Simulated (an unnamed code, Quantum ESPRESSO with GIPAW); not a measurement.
# Al(OH)3: NMR parameters from first principles

What would the 1H NMR spectrum of Al(OH)3 look like, and which site gives which line?

Method: DFT, PBEsol, plane-wave PAW (pslibrary 1.0.0 recipes), scalar-relativistic, GIPAW; a patched development version of the program, in Quantum ESPRESSO with GIPAW 8.0dev (patched build).

### 1. Starting point

The cell holds 14 atoms: 2 Al, 6 O and 6 H. Its edges and angles: a = 4.960 Å, b = 5.148 Å, c = 5.196 Å, α = 103.4°, β = 98.7°, γ = 118.0°.

Coordinates:

```cif
data_structure
_symmetry_space_group_name_H-M 'P 1'
_symmetry_Int_Tables_number 1
_cell_length_a 4.9596
_cell_length_b 5.1481
_cell_length_c 5.1956
_cell_angle_alpha 103.447
_cell_angle_beta 98.723
_cell_angle_gamma 118.002
_cell_volume 108.53
loop_
_atom_site_label
_atom_site_type_symbol
_atom_site_fract_x
_atom_site_fract_y
_atom_site_fract_z
_atom_site_occupancy
Al1 Al 0.17080 0.33101 0.99986 1
Al2 Al 0.84887 0.68931 0.00251 1
O3 O 0.80067 0.92960 0.79901 1
O4 O 0.57704 0.72175 0.22490 1
O5 O 0.23218 0.09481 0.21356 1
O6 O 0.06578 0.54916 0.80062 1
O7 O 0.95741 0.47809 0.22727 1
O8 O 0.44036 0.29613 0.78536 1
H9 H 0.72409 0.84576 0.59138 1
H10 H 0.47423 0.12111 0.77673 1
H11 H 0.74986 0.31911 0.23387 1
H12 H 0.07461 0.55109 0.61279 1
H13 H 0.29187 0.17934 0.42084 1
H14 H 0.51733 0.87674 0.21250 1
```

The cell is a computed entry of the Materials Project; it need not be the form that is stable at ambient conditions.

This structure had its atoms relaxed beforehand (DFT, PBEsol, plane-wave PAW (pslibrary 1.0.0 recipes), Quantum ESPRESSO with GIPAW), starting from the database entry, since shieldings follow bond lengths closely.

### 2. The SCF step

The shielding is a linear response of the occupied states, which this run provides. It is converged far beyond what an energy needs, since the response uses the wavefunctions themselves. No empty states are asked for: the response is solved without them. The mesh has a spacing of 0.38 Å⁻¹ at most. The PAW files were made with ld1.x from the pslibrary 1.0.0 recipes, with GIPAW reconstruction switched on.

Contents of scf.in:

```
&control
  calculation = 'scf'
  prefix = 'x'
  outdir = './tmp/'
  pseudo_dir = './'
/
&system
  ibrav = 0
  nat = 14
  ntyp = 3
  ecutwfc = 55
  ecutrho = 330
  nbnd = 24
/
&electrons
  conv_thr = 1.0d-10
  mixing_beta = 0.7
  electron_maxstep = 100
/
ATOMIC_SPECIES
  Al 26.982 Al.pbesol-n-kjpaw_psl.1.0.0-gipaw.UPF
  O 15.999 O.pbesol-n-kjpaw_psl.1.0.0-gipaw.UPF
  H 1.008 H.pbesol-kjpaw_psl.1.0.0-gipaw.UPF
CELL_PARAMETERS angstrom
  4.95956200 0.00000000 0.00000000
  -2.41704400 4.54539600 0.00000000
  -0.78796900 -1.78739700 4.81439700
ATOMIC_POSITIONS crystal
  Al 0.17079731 0.33101489 0.99985739
  Al 0.84886632 0.68930754 0.00251292
  O 0.80066687 0.92959848 0.79900631
  O 0.57704438 0.72174962 0.22489839
  O 0.23217725 0.09481075 0.21356291
  O 0.06577910 0.54915585 0.80062406
  O 0.95741262 0.47809332 0.22726782
  O 0.44035661 0.29612507 0.78536311
  H 0.72409158 0.84576204 0.59137784
  H 0.47423295 0.12110813 0.77673273
  H 0.74986184 0.31910920 0.23387354
  H 0.07461469 0.55109176 0.61278761
  H 0.29187146 0.17933635 0.42083990
  H 0.51732604 0.87673698 0.21249646
K_POINTS automatic
  4 4 4 1 1 1
```

Started as:

```sh
mpirun -np 4 pw.x -nk 4 -in scf.in > scf.out
```

Log:

```text
bravais-lattice index     =            0
     lattice parameter (alat)  =       9.3722  a.u.
     unit-cell volume          =     732.4088 (a.u.)^3
     number of atoms/cell      =           14
     number of atomic types    =            3
     number of electrons       =        48.00
     number of Kohn-Sham states=           24
     kinetic-energy cutoff     =      55.0000  Ry
     charge density cutoff     =     330.0000  Ry
     scf convergence threshold =      1.0E-10
     mixing beta               =       0.7000
     number of iterations used =            8  plain     mixing
     Exchange-correlation= SLA-PW-PSX-PSC
                           (   1   4  10   8   0   0   0)
[...]
Al                3.00    26.98200     Al( 1.00)
     O                 6.00    15.99900     O ( 1.00)
     H                 1.00     1.00800     H ( 1.00)

     No symmetry found
[...]
number of k points=    32
[...]
Dense  grid:    74097 G-vectors     FFT dimensions: (  60,  60,  60)

     Smooth grid:    40369 G-vectors     FFT dimensions: (  45,  45,  48)

     Check: negative core charge=   -0.000003

     Initial potential from superposition of free atoms

     starting charge      47.9956, renormalised to      48.0000
     Starting wfcs are   38 randomized atomic wfcs

     Self-consistent Calculation

     iteration #  1     ecut=    55.00 Ry     beta= 0.70
     Davidson diagonalization with overlap
     ethr =  1.00E-02,  avg # of iterations =  2.0

     total energy              =    -330.46356551 Ry
     estimated scf accuracy    <       2.35205989 Ry

     iteration #  2     ecut=    55.00 Ry     beta= 0.70
     Davidson diagonalization with overlap
     ethr =  4.90E-03,  avg # of iterations =  5.3

     total energy              =    -331.72134050 Ry
     estimated scf accuracy    <       0.35018555 Ry

     iteration #  3     ecut=    55.00 Ry     beta= 0.70
     Davidson diagonalization with overlap
     ethr =  7.30E-04,  avg # of iterations =  6.0

     total energy              =    -331.79116970 Ry
     estimated scf accuracy    <       0.35603007 Ry

[...]
total energy              =    -331.88156864 Ry
[...]
iteration # 21     ecut=    55.00 Ry     beta= 0.70
     Davidson diagonalization with overlap
     ethr =  1.40E-12,  avg # of iterations = 10.5

     total energy              =    -331.88156864 Ry
     estimated scf accuracy    <          3.5E-09 Ry

     iteration # 22     ecut=    55.00 Ry     beta= 0.70
     Davidson diagonalization with overlap
     ethr =  1.40E-12,  avg # of iterations = 10.1

     End of self-consistent calculation
     [one-electron energies left out]

!    total energy              =    -331.88156864 Ry
     total all-electron energy =     -1877.411225 Ry
     estimated scf accuracy    <          6.7E-11 Ry

     The total energy is the sum of the following terms:
     one-electron contribution =     -86.49146765 Ry
     hartree contribution      =      69.80552967 Ry
     xc contribution           =     -54.18702927 Ry
     ewald contribution        =    -138.60455269 Ry
     one-center paw contrib.   =    -122.40404871 Ry

     convergence has been achieved in  22 iterations
[...]
JOB DONE.
```

Run time: 80 s. Hardware: 4 MPI ranks of Arm Neoverse V2, shared host; peak memory 0.71 GiB.

It converged in 22 cycles to an estimated accuracy of 7e-11 Ry, on 32 irreducible k-points.

### 3. Magnetic response

A uniform field breaks periodicity, so gipaw.x applies it as a wave of small q and takes the limit. It solves for the first-order states, builds the induced current and gets the field at each nucleus by Biot–Savart; the PAW spheres add what the smooth waves miss near the nuclei. pawproj makes the reconstruction use the PAW data sets' own projectors.

Contents of nmr.in:

```
&inputgipaw
  job = 'nmr'
  prefix = 'x'
  tmp_dir = './tmp/'
  restart_mode = 'from_scratch'
  verbosity = 'low'
  q_gipaw = 0.01
  spline_ps = .true.
  conv_threshold = 1.0d-11
  use_nmr_macroscopic_shape = .false.
  pawproj(1) = .true.
  pawproj(2) = .true.
  pawproj(3) = .true.
/
```

Started as:

```sh
mpirun -np 4 gipaw.x -in nmr.in > nmr.out
```

Log:

```text
[banner, memory and clock lines left out]
[a note of our patched build left out]

     Parallelizing q-star over 1 images

     IMPORTANT: XC functional enforced from input :
     Exchange-correlation= PBESOL
                           (   1   4  10   8   0   0   0)
     Any further DFT definition will be discarded
     Please, verify this is what you really want

     Check: negative core charge=   -0.000003
[...]
projs nearly linearly dependent: l=0  n1,n2= 1, 2  s=  0.99970544
[...]
alpha_pv=     37.7860 eV

     spline_ps is .false., expect some extrapolation errors

     q-space interpolation up to    66.00 Rydberg

     GIPAW job: nmr
     NMR macroscopic correction: no
[...]
Computing the magnetic susceptibility     isolve=0    ethr=  0.1000E-10
     Starting from scratch
     k-point #    1 of    32      pool #  1    cpu time:       1.0
[...]
End of magnetic susceptibility calculation

     f-sum rule (1st term):
           -44.9282          0.0137          0.0087
             0.0136        -44.9558          0.0098
             0.0092          0.0095        -44.9592

     f-sum rule (2nd term):
            -1.0036         -0.0146         -0.0088
            -0.0145         -0.9778         -0.0102
            -0.0094         -0.0100         -0.9731

     f-sum rule (should be   -45.9315):
           -45.9318         -0.0009         -0.0002
            -0.0009        -45.9336         -0.0005
            -0.0002         -0.0004        -45.9323

[... susceptibilities left out ...]
     Contributions to the NMR chemical shifts: -------------------------------

     Macroscopic shape contribution in ppm:                    0.00
             0.0000          0.0000          0.0000
             0.0000          0.0000          0.0000
             0.0000          0.0000          0.0000

     Core contribution in ppm:

     Atom  1  Al  pos: ( -0.149379 -0.056970  0.970592)  core sigma:         765.91
     Atom  2  Al  pos: (  0.512533  0.630839  0.002439)  core sigma:         765.91
     Atom  3  O   pos: (  0.220682  0.564012  0.775620)  core sigma:         270.50
     Atom  4  O   pos: (  0.189568  0.580425  0.218316)  core sigma:         270.50
     Atom  5  O   pos: (  0.152041  0.009926  0.207312)  core sigma:         270.50
     Atom  6  O   pos: ( -0.329054  0.214756  0.777190)  core sigma:         270.50
     Atom  7  O   pos: (  0.688306  0.356262  0.220616)  core sigma:         270.50
     Atom  8  O   pos: (  0.171262 -0.011644  0.762376)  core sigma:         270.50
     Atom  9  H   pos: (  0.217952  0.562005  0.574068)  core sigma:           0.00
     Atom 10  H   pos: (  0.291805 -0.168935  0.753998)  core sigma:           0.00
     Atom 11  H   pos: (  0.557186  0.208174  0.227028)  core sigma:           0.00
     Atom 12  H   pos: ( -0.291319  0.284226  0.594851)  core sigma:           0.00
     Atom 13  H   pos: (  0.137609  0.012692  0.408522)  core sigma:           0.00
     Atom 14  H   pos: (  0.056287  0.726939  0.206277)  core sigma:           0.00

     Bare contribution in ppm:

     Atom  1  Al  pos: ( -0.149379 -0.056970  0.970592)  bare sigma:         -19.30
[...]
Atom  2  Al  pos: (  0.512533  0.630839  0.002439)  bare sigma:         -19.27
[...]
Atom  3  O   pos: (  0.220682  0.564012  0.775620)  bare sigma:          58.43
[...]
Atom  4  O   pos: (  0.189568  0.580425  0.218316)  bare sigma:          54.07
[...]
Atom  5  O   pos: (  0.152041  0.009926  0.207312)  bare sigma:          56.05
[...]
Atom  6  O   pos: ( -0.329054  0.214756  0.777190)  bare sigma:          58.59
[...]
Atom  7  O   pos: (  0.688306  0.356262  0.220616)  bare sigma:          55.70
[...]
Atom  8  O   pos: (  0.171262 -0.011644  0.762376)  bare sigma:          54.47
[...]
Atom  9  H   pos: (  0.217952  0.562005  0.574068)  bare sigma:          13.11
[...]
Atom 10  H   pos: (  0.291805 -0.168935  0.753998)  bare sigma:          17.25
[...]
Atom 11  H   pos: (  0.557186  0.208174  0.227028)  bare sigma:          18.12
[...]
Atom 12  H   pos: ( -0.291319  0.284226  0.594851)  bare sigma:          14.90
[...]
Atom 13  H   pos: (  0.137609  0.012692  0.408522)  bare sigma:          13.11
[...]
Atom 14  H   pos: (  0.056287  0.726939  0.206277)  bare sigma:          17.14
[...]
Diamagnetic contribution in ppm:

     Atom  1  Al  pos: ( -0.149379 -0.056970  0.970592)  dia sigma:           2.12
[...]
Atom  2  Al  pos: (  0.512533  0.630839  0.002439)  dia sigma:           2.11
[...]
Atom  3  O   pos: (  0.220682  0.564012  0.775620)  dia sigma:          18.25
[...]
Atom  4  O   pos: (  0.189568  0.580425  0.218316)  dia sigma:          17.99
[...]
Atom  5  O   pos: (  0.152041  0.009926  0.207312)  dia sigma:          18.11
[...]
Atom  6  O   pos: ( -0.329054  0.214756  0.777190)  dia sigma:          18.39
[...]
Atom 13  H   pos: (  0.137609  0.012692  0.408522)  para_oo sigma:           0.00
[...]
Atom 14  H   pos: (  0.056287  0.726939  0.206277)  para_oo sigma:           0.00
[...]
Paramagnetic US L_R Q_R contribution in ppm:

     Atom  1  Al  pos: ( -0.149379 -0.056970  0.970592)  para_lq sigma:           0.23
[...]
Atom  2  Al  pos: (  0.512533  0.630839  0.002439)  para_lq sigma:           0.20
[...]
Atom  3  O   pos: (  0.220682  0.564012  0.775620)  para_lq sigma:        -203.68
[...]
Atom  4  O   pos: (  0.189568  0.580425  0.218316)  para_lq sigma:        -205.39
[...]
Atom  5  O   pos: (  0.152041  0.009926  0.207312)  para_lq sigma:        -204.66
[...]
Atom  6  O   pos: ( -0.329054  0.214756  0.777190)  para_lq sigma:        -204.04
[...]
Atom  7  O   pos: (  0.688306  0.356262  0.220616)  para_lq sigma:        -205.72
[...]
Atom  8  O   pos: (  0.171262 -0.011644  0.762376)  para_lq sigma:        -205.04
[...]
Atom  9  H   pos: (  0.217952  0.562005  0.574068)  para_lq sigma:           0.00
[...]
Atom 10  H   pos: (  0.291805 -0.168935  0.753998)  para_lq sigma:           0.00
[...]
Atom 11  H   pos: (  0.557186  0.208174  0.227028)  para_lq sigma:           0.00
[...]
Atom 12  H   pos: ( -0.291319  0.284226  0.594851)  para_lq sigma:           0.00
[...]
Atom 13  H   pos: (  0.137609  0.012692  0.408522)  para_lq sigma:           0.00
[...]
Atom 14  H   pos: (  0.056287  0.726939  0.206277)  para_lq sigma:           0.00
[...]
Total NMR chemical shifts in ppm: ---------------------------------------
     (adopting the Simpson convention for anisotropy and asymmetry)-----------

     Atom  1  Al  pos: ( -0.149379 -0.056970  0.970592)  Total sigma:         534.46
           538.4335          0.8433          0.3072
            -0.7688        538.2987          0.0984
             5.4256         -1.0645        526.6367

     Al      1    anisotropy:    -12.75    eta:    0.0929
[...]
Atom  2  Al  pos: (  0.512533  0.630839  0.002439)  Total sigma:         533.81
           537.6149         -1.7943         -0.6784
            -1.4415        537.3980         -1.5337
            -3.1996         -1.1092        526.4165

     Al      2    anisotropy:    -11.91    eta:    0.3461
[...]
Atom  3  O   pos: (  0.220682  0.564012  0.775620)  Total sigma:         209.59
           197.0069         -1.8757         13.0096
            -1.0978        209.8406         -1.1189
            12.3102         -2.5557        221.9085

     O       3    anisotropy:     26.88    eta:    0.9986
[...]
Atom  4  O   pos: (  0.189568  0.580425  0.218316)  Total sigma:         195.59
           195.4404         -3.5576         -2.8506
             1.1846        194.0086          6.7332
            -6.5833          9.8590        197.3138

     O       4    anisotropy:     15.61    eta:    0.7190
[...]
Atom  5  O   pos: (  0.152041  0.009926  0.207312)  Total sigma:         202.37
           195.0865         -0.7909          9.4998
            -0.2099        200.9078         -1.6742
            11.9677         -2.8369        211.1128

     O       5    anisotropy:     21.66    eta:    0.7579
[...]
Atom  6  O   pos: ( -0.329054  0.214756  0.777190)  Total sigma:         210.14
           212.0277         -3.9771         -6.8232
            -5.6851        201.4870        -15.6462
            -2.7050        -11.0875        216.9108

     O       6    anisotropy:    -27.75    eta:    0.5940
[...]
Atom  7  O   pos: (  0.688306  0.356262  0.220616)  Total sigma:         200.59
           202.4269          3.6532         -0.4389
            -1.2695        198.8841         -7.9574
            -9.1078        -13.7069        200.4605

     O       7    anisotropy:    -18.31    eta:    0.9402
[...]
Atom  8  O   pos: (  0.171262 -0.011644  0.762376)  Total sigma:         196.84
           201.5681          3.7402         -2.1851
             7.7566        190.2221          6.0755
            -7.6364         10.5416        198.7402

     O       8    anisotropy:    -21.89    eta:    0.1584
[...]
Atom  9  H   pos: (  0.217952  0.562005  0.574068)  Total sigma:          14.03
             4.1477         -0.1800          1.5693
             0.0315          4.7428          0.0833
             2.0335         -0.2974         33.1984

     H       9    anisotropy:     28.92    eta:    0.0373
[...]
Atom 10  H   pos: (  0.291805 -0.168935  0.753998)  Total sigma:          18.23
            20.3071         -7.2961         -0.4134
            -7.4986         21.7793          0.9407
            -0.4021          1.0550         12.6172

     H      10    anisotropy:     15.46    eta:    0.1248
[...]
Atom 11  H   pos: (  0.557186  0.208174  0.227028)  Total sigma:          19.13
            22.3206          7.6044         -0.4203
             7.7807         21.8357         -1.1504
            -0.3644         -1.1726         13.2206

     H      11    anisotropy:     16.08    eta:    0.1553
[...]
Atom 12  H   pos: ( -0.291319  0.284226  0.594851)  Total sigma:          15.86
             8.1768          0.8932         -3.1793
             0.4905          9.5569         -7.7476
            -2.7292         -7.0054         29.8414

     H      12    anisotropy:     25.13    eta:    0.0490
[...]
Atom 13  H   pos: (  0.137609  0.012692  0.408522)  Total sigma:          14.04
             4.2103         -0.0487         -0.0474
            -0.0066          4.7793         -0.1206
             0.4405         -0.6466         33.1153

     H      13    anisotropy:     28.63    eta:    0.0297
[...]
Atom 14  H   pos: (  0.056287  0.726939  0.206277)  Total sigma:          18.14
            22.1176         -7.9002          0.6895
            -8.2815         20.9846          0.0399
             0.6923          0.1182         11.3063

     H      14    anisotropy:     17.31    eta:    0.2073
[...]
```

Wall time 10 min (4 MPI ranks); peak memory 0.42 GiB.

The f-sum rule is met to 0.0021 of 45.9 (0.005 %). Converged shieldings require that this miss be small, but a small miss does not prove them.

From the symmetric part of each tensor, with principal values σ11 ≤ σ22 ≤ σ33: σ_iso is their mean, the span is σ33 − σ11 and the skew 3(σ_iso − σ22)/span. (gipaw.x prints an anisotropy in another convention.)

| site | atom no. | atoms in cell | σ_iso (ppm) | span (ppm) | skew |
| --- | --- | --- | --- | --- | --- |
| Al(1) | 1 | 1 | 534.5 | 13.1 | -0.88 |
| Al(2) | 2 | 1 | 533.8 | 13.3 | -0.59 |
| O(1) | 3 | 1 | 209.6 | 35.8 | 0.00 |
| O(2) | 4 | 1 | 195.6 | 19.4 | 0.23 |
| O(3) | 5 | 1 | 202.4 | 27.1 | 0.19 |
| O(4) | 6 | 1 | 210.1 | 33.2 | -0.34 |
| O(5) | 7 | 1 | 200.6 | 24.0 | -0.05 |
| O(6) | 8 | 1 | 196.8 | 23.0 | -0.80 |
| H(1) | 9 | 1 | 14.03 | 29.28 | 0.95 |
| H(2) | 10 | 1 | 18.23 | 16.10 | 0.84 |
| H(3) | 11 | 1 | 19.13 | 16.91 | 0.80 |
| H(4) | 12 | 1 | 15.86 | 25.54 | 0.94 |
| H(5) | 13 | 1 | 14.03 | 28.91 | 0.96 |
| H(6) | 14 | 1 | 18.14 | 18.50 | 0.74 |

The macroscopic shape term is switched off. For a spherical sample the valence susceptibility of this run would add about 8 ppm to every site, a rough estimate, since the susceptibility converges slowly and lacks part of the PAW terms. Differences within the crystal don't depend on it, but shieldings of different compounds can't be compared to better than a few ppm without it.

In this run the largest span is that of O(1) (site symmetry 1), with principal values 191.7, 209.6 and 227.5 ppm.

How the isotropic values are made up (ppm). The core part is that of the free atom's core; bare is the current of the smooth valence states; the last two are what the PAW spheres add to the diamagnetic and the paramagnetic current:

| site | core | bare | reconstruction, dia | reconstruction, para |
| --- | --- | --- | --- | --- |
| Al(1) | 765.9 | -19.3 | 2.1 | -214.3 |
| Al(2) | 765.9 | -19.3 | 2.1 | -214.9 |
| O(1) | 270.5 | 58.4 | 18.3 | -137.6 |
| O(2) | 270.5 | 54.1 | 18.0 | -147.0 |
| O(3) | 270.5 | 56.0 | 18.1 | -142.3 |
| O(4) | 270.5 | 58.6 | 18.4 | -137.3 |
| O(5) | 270.5 | 55.7 | 18.0 | -143.6 |
| O(6) | 270.5 | 54.5 | 18.1 | -146.2 |
| H(1) | 0.0 | 13.1 | 0.9 | 0.0 |
| H(2) | 0.0 | 17.2 | 1.0 | 0.0 |
| H(3) | 0.0 | 18.1 | 1.0 | 0.0 |
| H(4) | 0.0 | 14.9 | 1.0 | 0.0 |
| H(5) | 0.0 | 13.1 | 0.9 | 0.0 |
| H(6) | 0.0 | 17.1 | 1.0 | 0.0 |

(Part 1 of 2 ends here.)

[Banner, clock, file and message-heading lines were taken out of the pw.x and gipaw.x logs.]

[Logs are printed without paths, hosts, clocks, repeated set-up lines and the standing remarks that a program may print on its own settings, such as how far it seeks lower states.]

[Hosts, paths, dates, database ids (printed as entryN), source tags and the programs' standing remarks are cut or masked in the printed files.]

[Where no reference line passes its bar on scatter, no shift is given, so a measured shift of this compound may stand uncompared.]
